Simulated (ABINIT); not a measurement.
An input for ABINIT 10.8.3 (P2Ru (Pnnm)):

```
acell 3*1.0 Angstrom
rprim 
  5.116900000000 0.000000000000 0.000000000000
  0.000000000000 5.891500000000 0.000000000000
  0.000000000000 0.000000000000 2.870900000000
ntypat 2
znucl 15 44
natom 6
typat 1 1 1 1 2 2
xred 
  0.161700000000 0.372700000000 0.000000000000
  0.838300000000 0.627300000000 0.000000000000
  0.661700000000 0.127300000000 0.500000000000
  0.338300000000 0.872700000000 0.500000000000
  0.000000000000 -0.000000000000 0.000000000000
  0.500000000000 0.500000000000 0.500000000000
pp_dirpath "pseudos"
pseudos "P.upf, Ru.upf"
ecut 40
iscf -2
irdden 1
kptopt 0
nkpt 100
kpt 
  0.00000000 0.00000000 0.00000000
  0.06250000 0.00000000 0.00000000
  0.12500000 0.00000000 0.00000000
  0.18750000 0.00000000 0.00000000
  0.25000000 0.00000000 0.00000000
  0.31250000 0.00000000 0.00000000
  0.37500000 0.00000000 0.00000000
  0.43750000 0.00000000 0.00000000
  0.50000000 0.00000000 0.00000000
  0.50000000 0.06250000 0.00000000
  0.50000000 0.12500000 0.00000000
  0.50000000 0.18750000 0.00000000
  0.50000000 0.25000000 0.00000000
  0.50000000 0.31250000 0.00000000
  0.50000000 0.37500000 0.00000000
  0.50000000 0.43750000 0.00000000
  0.50000000 0.50000000 0.00000000
  0.43750000 0.50000000 0.00000000
  0.37500000 0.50000000 0.00000000
  0.31250000 0.50000000 0.00000000
  0.25000000 0.50000000 0.00000000
  0.18750000 0.50000000 0.00000000
  0.12500000 0.50000000 0.00000000
  0.06250000 0.50000000 0.00000000
  0.00000000 0.50000000 0.00000000
  0.00000000 0.43750000 0.00000000
  0.00000000 0.37500000 0.00000000
  0.00000000 0.31250000 0.00000000
  0.00000000 0.25000000 0.00000000
  0.00000000 0.18750000 0.00000000
  0.00000000 0.12500000 0.00000000
  0.00000000 0.06250000 0.00000000
  0.00000000 0.00000000 0.00000000
  0.00000000 0.00000000 0.06250000
  0.00000000 0.00000000 0.12500000
  0.00000000 0.00000000 0.18750000
  0.00000000 0.00000000 0.25000000
  0.00000000 0.00000000 0.31250000
  0.00000000 0.00000000 0.37500000
  0.00000000 0.00000000 0.43750000
  0.00000000 0.00000000 0.50000000
  0.06250000 0.00000000 0.50000000
  0.12500000 0.00000000 0.50000000
  0.18750000 0.00000000 0.50000000
  0.25000000 0.00000000 0.50000000
  0.31250000 0.00000000 0.50000000
  0.37500000 0.00000000 0.50000000
  0.43750000 0.00000000 0.50000000
  0.50000000 0.00000000 0.50000000
  0.50000000 0.06250000 0.50000000
  0.50000000 0.12500000 0.50000000
  0.50000000 0.18750000 0.50000000
  0.50000000 0.25000000 0.50000000
  0.50000000 0.31250000 0.50000000
  0.50000000 0.37500000 0.50000000
  0.50000000 0.43750000 0.50000000
  0.50000000 0.50000000 0.50000000
  0.43750000 0.50000000 0.50000000
  0.37500000 0.50000000 0.50000000
  0.31250000 0.50000000 0.50000000
  0.25000000 0.50000000 0.50000000
  0.18750000 0.50000000 0.50000000
  0.12500000 0.50000000 0.50000000
  0.06250000 0.50000000 0.50000000
  0.00000000 0.50000000 0.50000000
  0.00000000 0.43750000 0.50000000
  0.00000000 0.37500000 0.50000000
  0.00000000 0.31250000 0.50000000
  0.00000000 0.25000000 0.50000000
  0.00000000 0.18750000 0.50000000
  0.00000000 0.12500000 0.50000000
  0.00000000 0.06250000 0.50000000
  0.00000000 0.00000000 0.50000000
  0.50000000 0.00000000 0.00000000
  0.50000000 0.00000000 0.06250000
  0.50000000 0.00000000 0.12500000
  0.50000000 0.00000000 0.18750000
  0.50000000 0.00000000 0.25000000
  0.50000000 0.00000000 0.31250000
  0.50000000 0.00000000 0.37500000
  0.50000000 0.00000000 0.43750000
  0.50000000 0.00000000 0.50000000
  0.00000000 0.50000000 0.00000000
  0.00000000 0.50000000 0.06250000
  0.00000000 0.50000000 0.12500000
  0.00000000 0.50000000 0.18750000
  0.00000000 0.50000000 0.25000000
  0.00000000 0.50000000 0.31250000
  0.00000000 0.50000000 0.37500000
  0.00000000 0.50000000 0.43750000
  0.00000000 0.50000000 0.50000000
  0.50000000 0.50000000 0.00000000
  0.50000000 0.50000000 0.06250000
  0.50000000 0.50000000 0.12500000
  0.50000000 0.50000000 0.18750000
  0.50000000 0.50000000 0.25000000
  0.50000000 0.50000000 0.31250000
  0.50000000 0.50000000 0.37500000
  0.50000000 0.50000000 0.43750000
  0.50000000 0.50000000 0.50000000
istwfk *1
nband 33
nbdbuf 2
tolwfr 1e-08
nstep 40
prtwf 0
prtvol 0
indata_prefix "in"
outdata_prefix "out"
tmpdata_prefix "tmp"
```

```sh
OMP_NUM_THREADS=1 mpirun -n 8 abinit run.abi > log
```

Q: How long will it take on 8 MPI ranks of AMD EPYC 9R45, shared host, and how much memory?

It took 38 s; on shared hardware allow 19 s to 76 s. Peak host memory was 0.98 GiB.

[Paths, hosts, dates, memory and timing lines, banners, echoed tables and standing remarks are left out of the program output.]

[Logs are printed without paths, hosts, clocks, repeated set-up lines and the standing remarks that a program may print on its own settings, such as how far it seeks lower states.]

[Runs of the session that timed out or met a known fault of the program may be left out.]

[Hosts, paths, dates, database ids (printed as entryN), source tags and the programs' standing remarks are cut or masked in the printed files.]

[G0W0 gaps are taken among the corrected bands and points alone; a level outside them can change the order at an edge.]

[Where the unnamed code stands beside ABINIT at settings called matched, ABINIT's density can come from a denser mesh and the files from another edition; pairs whose starting gaps differed by over 0.03 eV were left out, so agreement reads better than it is.]
